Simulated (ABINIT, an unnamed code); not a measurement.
# Excitons of K2LiGaF6 (Fm-3m): kernels and approximations, part 2 of 2

Wanted: excitons and ε₂ of K2LiGaF6 (Fm-3m), with cost.

ABINIT 10.8.3 and the unnamed code; PBEsol and many-body steps on it, plane waves. Known limits of the many-body steps: not at the basis limit; no spin-orbit coupling; coarse k mesh; bindings not settled in the k mesh.

So far. Step 4 (Self-energy, 2×2×2 mesh, 107 bands, screening to 98 eV): The gap on the mesh goes from 6.02 eV to 10.29 eV, a correction of +4.28 eV. Step 5 (Excitons): The lowest state lies at 8.143 eV, 2.150 eV under the direct gap.

### Step 6. Triplet (no exchange term)

Level of this step: Bethe-Salpeter equation on PBEsol with a scissors shift, plane waves, norm-conserving pseudopotentials (ABINIT).

run.abi

```
acell 3*1.0 Angstrom
rprim 
  -0.000000000000 4.054210000000 4.054210000000
  4.054210000000 -0.000000000000 4.054210000000
  4.054210000000 4.054210000000 -0.000000000000
ntypat 4
znucl 19 3 31 9
natom 10
typat 1 1 2 3 4 4 4 4 4 4
xred 
  0.750000000000 0.750000000000 0.750000000000
  0.250000000000 0.250000000000 0.250000000000
  0.500000000000 0.500000000000 0.500000000000
  0.000000000000 0.000000000000 0.000000000000
  0.761506000000 0.238494000000 0.238494000000
  0.238494000000 0.238494000000 0.761506000000
  0.238494000000 0.761506000000 0.761506000000
  0.238494000000 0.761506000000 0.238494000000
  0.761506000000 0.238494000000 0.761506000000
  0.761506000000 0.761506000000 0.238494000000
pp_dirpath "pseudos"
pseudos "K.upf, Li.upf, Ga.upf, F.upf"
ecut 45
ngkpt 2 2 2
nshiftk 1
shiftk 0 0 0
kptopt 1
chksymbreak 0
istwfk *1
occopt 1
irdwfk 1
optdriver 99
bs_calctype 1
mbpt_sciss 4.277 eV
bs_loband 26
nband 44
bs_exchange_term 0
bs_coulomb_term 11
bs_coupling 0
bs_algorithm 1
bs_freq_mesh 0 14 0.1 eV
zcut 0.15 eV
ecuteps 3.6
ecutwfn 22.5
inclvkb 2
irdscr 1
indata_prefix "in"
outdata_prefix "out"
tmpdata_prefix "tmp"
```

Launch:

```
$ OMP_NUM_THREADS=1 mpirun -n 4 abinit run.abi > log
```

Numbers of over 12 decimals in the logs are rounded to 6 here.

The program printed:

```text
.Version 10.8.3 of ABINIT. v10.8.2 released Aug 2026.

 Symmetries : space group Fm -3 m (#225); Bravais cF (face-center cubic)
[... echo of the input left out ...]
== DATASET  1 ==================================================================
-   mpi_nproc: 4, omp_nthreads: 1 (-1 if OMP is not activated)

--- !DatasetInfo
iteration_state: {dtset: 1, }
dimensions: {natom: 10, nkpt: 3, mband: 44, nsppol: 1, nspinor: 1, nspden: 1, mpw: 4621, }
cutoff_energies: {ecut:  22.5, pawecutdg:  -1.0, }
electrons: {nelect:   8.40000000E+01, charge:   0.00000000E+00, occopt:   1.00000000E+00, tsmear:   1.00000000E-02, }

 Exciton: Calculation of dielectric properties by solving the Bethe-Salpeter equation
 in frequency domain and reciprocal space on a transitions basis set.
 Based on a program developed by L. Reining, V. Olevano, F. Sottile,
 S. Albrecht, and G. Onida. Incorporated in ABINIT by M. Giantomassi.

.Using double precision arithmetic ; gwpc =  8

[... cell and pseudopotentials left out ...]
--------------------------------------------------------------------------------

 ==== K-mesh for the wavefunctions ====
 Number of points in the irreducible wedge :     3
[... list of points left out ...]
 Together with 48 symmetry operations and time-reversal symmetry
 yields     8 points in the full Brillouin Zone.

 ==== Q-mesh for the screening function ====
 Number of points in the irreducible wedge :     3
[... list of points left out ...]
 Together with 48 symmetry operations and time-reversal symmetry
 yields     8 points in the full Brillouin Zone.

 vcoul_init : cutoff-mode = AUXILIARY_FUNCTION
 q-points for optical limit:   1
     1)      0.000010    0.000020    0.000030
 setmesh: FFT mesh size selected  =    36x   36x   36
[...]
average of density, n =  0.093010
 r_s =    1.3692
 omega_plasma =   29.4185 [eV]

. Writing resonant excitonic Hamiltonian on file out_BSR; file size=   0.00 [Gb].
 Direct diagonalization of the resonant excitonic Hamiltonian, Matrix size= 272
. Using LAPACK sequential version.
 Excitonic eigenvalues in eV up to n=   32
   8.14766   8.14913   8.15713   8.54230   8.54624   8.55834   8.62568   8.63219
   8.68856   8.69546   8.69711   9.36912   9.37347   9.37851   9.41365   9.47148
   9.47399   9.75376   9.77261   9.77793   9.84233   9.84481   9.85620   9.87069
   9.87119  10.10902  10.15412  10.16550  10.16666  10.17688  10.18399  10.18429

 First excitonic eigenvalue=    8.15 [eV]
 Last  excitonic eigenvalue=   15.44 [eV]

 GW  direct gap      10.29  0.00 [eV]
 EXC direct gap       8.15  0.00 [eV]
 EXC binding energy   2.15  0.00 [eV]

 Excitonic eigenvalues up to the GW energy gap [eV]
  1 (  8.15  0.00)
  2 (  8.15  0.00)
  3 (  8.16  0.00)
[...]
31 ( 10.18  0.00)
 32 ( 10.18  0.00)

 Macroscopic dielectric function:
 omega [eV] <KS_RPA_nlf>  <GW_RPA_nlf>  <BSE>
   0.0000   1.3202   0.0000   1.2126   0.0000   1.2791   0.0000
   0.1000   1.3202   0.0001   1.2126   0.0000   1.2791   0.0001
   0.2000   1.3204   0.0003   1.2127   0.0001   1.2792   0.0002
[...]
0.8000   1.3232   0.0012   1.2135   0.0003   1.2811   0.0007
   0.9000   1.3240   0.0013   1.2137   0.0004   1.2816   0.0008

 Writing KS-RPA macroscopic dielectric function without local fields to file: out_RPA_NLF_MDF
 Writing GW-RPA macroscopic dielectric function without local fields to file: out_GW_NLF_MDF
 Writing EXC Macroscopic dielectric function to file: out_EXC_MDF

== END DATASET(S) ==============================================================
================================================================================

 -outvars: echo values of variables after computation  --------
           etotal      0.0000000000E+00
            nband          44
             nkpt           3
          spgroup         225
 [... the other variables as echoed above ...]

 Calculation completed.
```

The lowest triplet lies at 8.148 eV; without spin-orbit coupling triplets are dark, so no spectrum is read.

### Step 7. Beyond Tamm-Dancoff

Edit run.abi of step 6 so:

```diff
@@ -36,5 +36,5 @@
 nband 44
-bs_exchange_term 0
+bs_exchange_term 1
 bs_coulomb_term 11
-bs_coupling 0
+bs_coupling 1
 bs_algorithm 1
```

The program printed:

```text
.Version 10.8.3 of ABINIT. v10.8.2 released Aug 2026.

 Symmetries : space group Fm -3 m (#225); Bravais cF (face-center cubic)
[... echo of the input left out ...]
== DATASET  1 ==================================================================
-   mpi_nproc: 4, omp_nthreads: 1 (-1 if OMP is not activated)

--- !DatasetInfo
iteration_state: {dtset: 1, }
dimensions: {natom: 10, nkpt: 3, mband: 44, nsppol: 1, nspinor: 1, nspden: 1, mpw: 4621, }
cutoff_energies: {ecut:  22.5, pawecutdg:  -1.0, }
electrons: {nelect:   8.40000000E+01, charge:   0.00000000E+00, occopt:   1.00000000E+00, tsmear:   1.00000000E-02, }

 Exciton: Calculation of dielectric properties by solving the Bethe-Salpeter equation
 in frequency domain and reciprocal space on a transitions basis set.
 Based on a program developed by L. Reining, V. Olevano, F. Sottile,
 S. Albrecht, and G. Onida. Incorporated in ABINIT by M. Giantomassi.

.Using double precision arithmetic ; gwpc =  8

[... cell and pseudopotentials left out ...]
--------------------------------------------------------------------------------

 ==== K-mesh for the wavefunctions ====
 Number of points in the irreducible wedge :     3
[... list of points left out ...]
 Together with 48 symmetry operations and time-reversal symmetry
 yields     8 points in the full Brillouin Zone.

 ==== Q-mesh for the screening function ====
 Number of points in the irreducible wedge :     3
[... list of points left out ...]
 Together with 48 symmetry operations and time-reversal symmetry
 yields     8 points in the full Brillouin Zone.

 vcoul_init : cutoff-mode = AUXILIARY_FUNCTION
 q-points for optical limit:   1
     1)      0.000010    0.000020    0.000030
 setmesh: FFT mesh size selected  =    36x   36x   36
[...]
q = (  0.000000  0.000000  1.407974) [r.l.u.]
 q = (  0.000000  1.219341  1.219341) [r.l.u.]
 q = (  1.219341  0.000000  1.219341) [r.l.u.]
 q = (  1.219341  1.219341  0.000000) [r.l.u.]
 Number of electrons calculated from density =   83.6515; Expected =   84.0000
 average of density, n =  0.093010
 r_s =    1.3692
 omega_plasma =   29.4185 [eV]

. Writing resonant excitonic Hamiltonian on file out_BSR; file size=   0.00 [Gb].
. Writing coupling excitonic Hamiltonian on file out_BSC; file size=   0.00 [Gb].
. Direct diagonalization of the full excitonic Hamiltonian, Matrix size= 544
. Using LAPACK sequential version to solve FHv = ev with H positive definite.
 First excitonic eigenvalue:    8.20 [eV].
 Last  excitonic eigenvalue:   15.45 [eV].

 GW  direct gap      10.29  0.00 [eV]
 EXC direct gap       8.20  0.00 [eV]
 EXC binding energy   2.09  0.00 [eV]

 Excitonic eigenvalues up to the GW energy gap [eV]
273 (  8.20  0.00)
274 (  8.21  0.00)
275 (  8.21  0.00)
[...]
303 ( 10.18  0.00)
304 ( 10.18  0.00)

 Macroscopic dielectric function:
 omega [eV] <KS_RPA_nlf>  <GW_RPA_nlf>  <BSE>
   0.0000   1.3202   0.0000   1.2126   0.0000   1.2524  -0.0000
   0.1000   1.3202   0.0001   1.2126   0.0000   1.2525   0.0001
   0.2000   1.3204   0.0003   1.2127   0.0001   1.2525   0.0001
[...]
0.8000   1.3232   0.0012   1.2135   0.0003   1.2541   0.0006
   0.9000   1.3240   0.0013   1.2137   0.0004   1.2545   0.0007

 Writing KS-RPA macroscopic dielectric function without local fields to file: out_RPA_NLF_MDF
 Writing GW-RPA macroscopic dielectric function without local fields to file: out_GW_NLF_MDF
 Writing EXC Macroscopic dielectric function to file: out_EXC_MDF

== END DATASET(S) ==============================================================
================================================================================

 -outvars: echo values of variables after computation  --------
           etotal      0.0000000000E+00
            nband          44
             nkpt           3
          spgroup         225
 [... the other variables as echoed above ...]

 Calculation completed.
```

Numbers from this step:

```
direct gap of the transition levels              : 10.29 eV
transitions in the window                        : 272
lowest state                                     : 8.2 eV
binding of the lowest state below the direct gap : 2.093 eV
Coulomb term of one mesh cell                    : 1.932 eV
```

The binding is 1.1 times the screened Coulomb term of one mesh cell (1.93 eV), so it is not shown settled.

The lowest state lies at 8.200 eV, 2.093 eV under the direct gap.

The ε₂ has structure finer than the step of the table below, so its rows give means over 0.5 eV, whole bins alone (the curve runs from 0 to 13.9 eV). Peaks (eV: height): BSE 8.70: 3.14, 11.00: 1.04, 12.10: 2.31; no electron-hole interaction 10.70: 1.26, 11.90: 1.79, 12.50: 1.05; Kohn-Sham, no shift 6.40: 1.25, 7.60: 1.82, 8.20: 1.02, 9.60: 2.29, 10.30: 1.59.

Mean over the three Cartesian directions of q; broadening 0.15 eV; transition window only. Limits: finite bands, cutoff and mesh; no spin-orbit coupling; coarse k mesh; exciton not shown settled in the k mesh. Table of ε₂ by photon energy; means over each step:

| photon energy (eV) | BSE | no electron-hole interaction | Kohn-Sham, no shift |
| --- | --- | --- | --- |
| 0.5 | 3.7e-4 | 2.0e-4 | 7.2e-4 |
| 1.0 | 7.6e-4 | 4.0e-4 | 0.00147 |
| 1.5 | 0.00118 | 6.0e-4 | 0.00228 |
| 2.0 | 0.00160 | 8.2e-4 | 0.00324 |
| 2.5 | 0.00213 | 0.00108 | 0.00444 |
| 3.0 | 0.00275 | 0.00132 | 0.00595 |
| 3.5 | 0.00348 | 0.00162 | 0.00803 |
| 4.0 | 0.00441 | 0.00196 | 0.0111 |
| 4.5 | 0.00558 | 0.00234 | 0.0161 |
| 5.0 | 0.00721 | 0.00280 | 0.0258 |
| 5.5 | 0.00954 | 0.00336 | 0.0518 |
| 6.0 | 0.0131 | 0.00408 | 0.230 |
| 6.5 | 0.0190 | 0.00499 | 0.754 |
| 7.0 | 0.0305 | 0.00614 | 0.245 |
| 7.5 | 0.0585 | 0.00775 | 1.07 |
| 8.0 | 0.175 | 0.0101 | 0.755 |
| 8.5 | 1.41 | 0.0138 | 0.555 |
| 9.0 | 1.07 | 0.0202 | 0.389 |
| 9.5 | 0.267 | 0.0344 | 1.51 |
| 10.0 | 0.303 | 0.0849 | 1.18 |
| 10.5 | 0.267 | 0.606 | 1.13 |
| 11.0 | 0.809 | 0.433 | 0.296 |
| 11.5 | 0.416 | 0.434 | 0.0836 |
| 12.0 | 1.39 | 1.10 | 0.0376 |
| 12.5 | 0.700 | 0.770 | 0.0231 |
| 13.0 | 0.604 | 0.381 | 0.0160 |
| 13.5 | 0.225 | 0.669 | 0.0118 |

### Step 8. Dielectric constant by perturbation theory

This step: unnamed code; DFT, PBEsol, linear response to an electric field, plane waves, PAW.

The response to a uniform field gives ε∞, a yardstick for the screening that GW builds on its mesh.

input.yaml

```yaml
crystal:
  lattice:
    - [0.0, 4.05421, 4.05421]
    - [4.05421, 0.0, 4.05421]
    - [4.05421, 4.05421, 0.0]
  atoms:
    - { symbol: K, position: [0.75, 0.75, 0.75] }
    - { symbol: K, position: [0.25, 0.25, 0.25] }
    - { symbol: Li, position: [0.5, 0.5, 0.5] }
    - { symbol: Ga, position: [0.0, 0.0, 0.0] }
    - { symbol: F, position: [0.761506, 0.238494, 0.238494] }
    - { symbol: F, position: [0.238494, 0.238494, 0.761506] }
    - { symbol: F, position: [0.238494, 0.761506, 0.761506] }
    - { symbol: F, position: [0.238494, 0.761506, 0.238494] }
    - { symbol: F, position: [0.761506, 0.238494, 0.761506] }
    - { symbol: F, position: [0.761506, 0.761506, 0.238494] }
kpoints:
  mp_grid: { grid: [6, 6, 6] }
hamiltonian:
  xc: pbesol
scf:
  occupations: { method: fixed }
dielectric: {}
```

Launch:

```
$ dft run input.yaml --threads 4 --pin off --max-ram 7372MiB --backend cpu --events-out ev --progress --plain --runs-dir out
```

The program printed:

```text
Engine: dft, x86_64-unknown-linux-gnu
Pseudopotentials: kind: paw
Pseudopotential: K, paw, valence charge 9, recommended cutoff 420 eV (normal), K.paw
Pseudopotential: Li, paw, valence charge 3, recommended cutoff 420 eV (normal), Li.paw
Pseudopotential: Ga, paw, valence charge 13, recommended cutoff 420 eV (normal), Ga.paw
Pseudopotential: F, paw, valence charge 7, recommended cutoff 420 eV (normal), F.paw
[...]
site 5:
[...]
site 6:
[...]
site 7:
[...]
site 8:
[...]
0.00000   -0.00000   -0.88518
    site 9:
        -0.88518   -0.00000    0.00000
        -0.00000   -0.88518    0.00000
         0.00000   -0.00000   -1.43309
  Z* charge neutrality: 1.078e-5 e pre-enforcement
  k-mesh period / interband length: 34.4 Å / 0.93 Å = 36.91 at k = (0.0000, 0.0000, 0.0000), direct gap 6.019 eV — 14 or more, which is no proof of convergence
[key lines of the parts left out:]
SCF converged after 9 iterations
Free energy (F): -11792.750889 eV
Fermi energy:    1.796452 eV
```

Wall time 28 s (4 threads); peak memory 1.1 GiB; 1.7 min of CPU time.

The field response gives a mean ε∞ of 2.17, which the model screening below takes as its input.

### Step 9. Model screening

This step: ABINIT 10.8.3; Bethe-Salpeter equation on PBEsol with a scissors shift, plane waves, norm-conserving pseudopotentials.

Edit run.abi of step 7 so:

```diff
@@ -34,9 +34,9 @@
 mbpt_sciss 4.277 eV
-bs_loband 26
-nband 44
+bs_loband 25
+nband 49
 bs_exchange_term 1
-bs_coulomb_term 11
-bs_coupling 1
-bs_algorithm 1
-bs_freq_mesh 0 14 0.1 eV
+bs_coulomb_term 21
+bs_coupling 0
+bs_algorithm 2
+bs_freq_mesh 0 16 0.1 eV
 zcut 0.15 eV
@@ -45,3 +45,6 @@
 inclvkb 2
-irdscr 1
+mdf_epsinf 2.17
+irdden 1
+bs_haydock_niter 300
+bs_haydock_tol -0.02 0
 indata_prefix "in"
```

Launch:

```
$ OMP_NUM_THREADS=1 mpirun -n 4 abinit run.abi > log
```

The program printed:

```text
.Version 10.8.3 of ABINIT. v10.8.2 released Aug 2026.

 Symmetries : space group Fm -3 m (#225); Bravais cF (face-center cubic)
[... echo of the input left out ...]
== DATASET  1 ==================================================================
-   mpi_nproc: 4, omp_nthreads: 1 (-1 if OMP is not activated)

--- !DatasetInfo
iteration_state: {dtset: 1, }
dimensions: {natom: 10, nkpt: 3, mband: 49, nsppol: 1, nspinor: 1, nspden: 1, mpw: 4621, }
cutoff_energies: {ecut:  22.5, pawecutdg:  -1.0, }
[...]
0.1000   1.5453   0.0002   1.3775   0.0001   1.4677   0.0001
   0.2000   1.5455   0.0004   1.3775   0.0001   1.4678   0.0002
[...]
0.8000   1.5494   0.0016   1.3787   0.0005   1.4701   0.0010
   0.9000   1.5505   0.0018   1.3790   0.0005   1.4708   0.0011

== END DATASET(S) ==============================================================
================================================================================

 -outvars: echo values of variables after computation  --------
           etotal      0.0000000000E+00
            nband          49
             nkpt           3
          spgroup         225
 [... the other variables as echoed above ...]

 Calculation completed.
```

This step gave:

| Property | Result |
| --- | --- |
| direct gap of the transition levels | 10.29 eV |
| transitions in the window | 1008 |
| Coulomb term of one mesh cell | 1.841 eV |

The ε₂ has structure finer than the step of the table below, so its rows give means over 0.5 eV, whole bins alone (the curve runs from 0 to 15.9 eV). Peaks (eV: height): BSE 8.80: 3.99, 11.10: 1.44, 11.90: 4.50, 14.10: 1.28; no electron-hole interaction 10.70: 1.26, 11.90: 1.81, 12.50: 1.07, 13.90: 2.51, 14.70: 2.24; Kohn-Sham, no shift 6.40: 1.25, 7.60: 1.83, 8.20: 1.04, 9.60: 2.47, 10.40: 2.25, 11.60: 2.32, 13.60: 0.727.

Mean over the three Cartesian directions of q; broadening 0.15 eV; transition window only. Limits: finite bands, cutoff and mesh; no spin-orbit coupling; coarse k mesh; exciton not shown settled in the k mesh. The ε₂ by photon energy; means over each step:

| photon energy (eV) | BSE | no electron-hole interaction | Kohn-Sham, no shift |
| --- | --- | --- | --- |
| 0.5 | 6.0e-4 | 3.0e-4 | 0.00100 |
| 1.0 | 0.00121 | 6.0e-4 | 0.002 |
| 1.5 | 0.00185 | 9.0e-4 | 0.00307 |
| 2.0 | 0.00256 | 0.00123 | 0.00434 |
| 2.5 | 0.00336 | 0.00158 | 0.00583 |
| 3.0 | 0.00427 | 0.00196 | 0.00772 |
| 3.5 | 0.00537 | 0.00240 | 0.0102 |
| 4.0 | 0.00673 | 0.0029 | 0.0137 |
| 4.5 | 0.00841 | 0.00340 | 0.0193 |
| 5.0 | 0.0107 | 0.00404 | 0.0296 |
| 5.5 | 0.0138 | 0.00478 | 0.0566 |
| 6.0 | 0.0185 | 0.00570 | 0.236 |
| 6.5 | 0.0260 | 0.00683 | 0.761 |
| 7.0 | 0.0398 | 0.00828 | 0.254 |
| 7.5 | 0.0712 | 0.0102 | 1.08 |
| 8.0 | 0.183 | 0.0130 | 0.772 |
| 8.5 | 1.40 | 0.0171 | 0.581 |
| 9.0 | 1.77 | 0.0241 | 0.436 |
| 9.5 | 0.384 | 0.0390 | 1.68 |
| 10.0 | 0.450 | 0.0905 | 1.64 |
| 10.5 | 0.326 | 0.612 | 1.80 |
| 11.0 | 1.09 | 0.441 | 1.02 |
| 11.5 | 1.15 | 0.445 | 2.06 |
| 12.0 | 3.16 | 1.11 | 1.76 |
| 12.5 | 0.960 | 0.791 | 0.870 |
| 13.0 | 0.992 | 0.414 | 0.486 |
| 13.5 | 0.632 | 0.740 | 0.524 |
| 14.0 | 0.954 | 1.99 | 0.244 |
| 14.5 | 0.619 | 1.77 | 0.164 |
| 15.0 | 0.427 | 1.35 | 0.0631 |
| 15.5 | 0.345 | 1.42 | 0.0461 |

### Step 10. The runs together

| run | mesh | transitions | broadening (eV) | direct gap (eV) | lowest state (eV) | binding (eV) | mesh cell's term (eV) | tallest peak (eV) | height |
| --- | --- | --- | --- | --- | --- | --- | --- | --- | --- |
| excitons | 2×2×2 | 1008 | 0.15 | 10.293 | 8.143 | 2.150 | 1.932 | 11.80 | 4.52 |
| triplet (no exchange term) | 2×2×2 | 272 | 0.15 | 10.293 | 8.148 | 2.145 | 1.932 | - | - |
| beyond Tamm-Dancoff | 2×2×2 | 272 | 0.15 | 10.293 | 8.200 | 2.093 | 1.932 | 8.70 | 3.14 |
| model screening | 2×2×2 | 1008 | 0.15 | 10.293 | - | - | 1.841 | 11.90 | 4.50 |

### Step 11. Results

- excitons: lowest state 8.143 eV (not settled in the k mesh)
- triplet (no exchange term): lowest state 8.148 eV (not settled in the k mesh)
- beyond Tamm-Dancoff: lowest state 8.200 eV (not settled in the k mesh)
- model screening: tallest peak 11.9 eV

On the 2×2×2 mesh the lowest exciton lies at 8.143 eV, 2.150 eV below the direct gap; one cell of the mesh carries a screened Coulomb term of 1.93 eV, so this binding is not shown settled. That state is dark or weak; the first strong one lies at 8.636 eV. Bindings below are those of the lowest state. Triplet (no exchange term), against «excitons (2×2×2)»: the lowest state stays within 0.01 eV (keys changed: bs_loband, nband, bs_exchange_term and bs_freq_mesh). Triplets are dark. Beyond Tamm-Dancoff, against «excitons (2×2×2)»: the lowest state moves by +0.057 eV (keys changed: bs_loband, nband, bs_coupling and bs_freq_mesh). Model screening, against «excitons (2×2×2)»: the tallest peak goes from 11.80 eV to 11.90 eV (keys changed: bs_coulomb_term, bs_algorithm, irdscr, mdf_epsinf, irdden, bs_haydock_niter and bs_haydock_tol). For «beyond Tamm-Dancoff» the program prints the energy to 0.01 eV alone, so further digits and smaller shifts mean nothing. A rigid shift treats all transitions alike. In the G0W0 table the openings from the upper filled bands to the empty bands at the same k run from +4.28 to +4.62 eV (median +4.62), where the shift is +4.28 eV, so peaks stand off by such differences. Lines within a few meV of each other can be one level split by numerical noise, or distinct levels. Screening is static and electronic alone, and only transitions inside the band window count. The 2×2×2 mesh is coarse for this cell, which bears on the long-range parts of exchange and screening. The many-body steps are scalar-relativistic: spin-orbit coupling is not in them.

[Paths, hosts, dates, memory and timing lines, banners, echoed tables and standing remarks are left out of the program output.]

[Logs are printed without paths, hosts, clocks, repeated set-up lines and the standing remarks that a program may print on its own settings, such as how far it seeks lower states.]

[Runs of the session that timed out or met a known fault of the program may be left out.]

[Hosts, paths, dates, database ids (printed as entryN), source tags and the programs' standing remarks are cut or masked in the printed files.]

[G0W0 gaps are taken among the corrected bands and points alone; a level outside them can change the order at an edge.]

[Where the unnamed code stands beside ABINIT at settings called matched, ABINIT's density can come from a denser mesh and the files from another edition; pairs whose starting gaps differed by over 0.03 eV were left out, so agreement reads better than it is.]
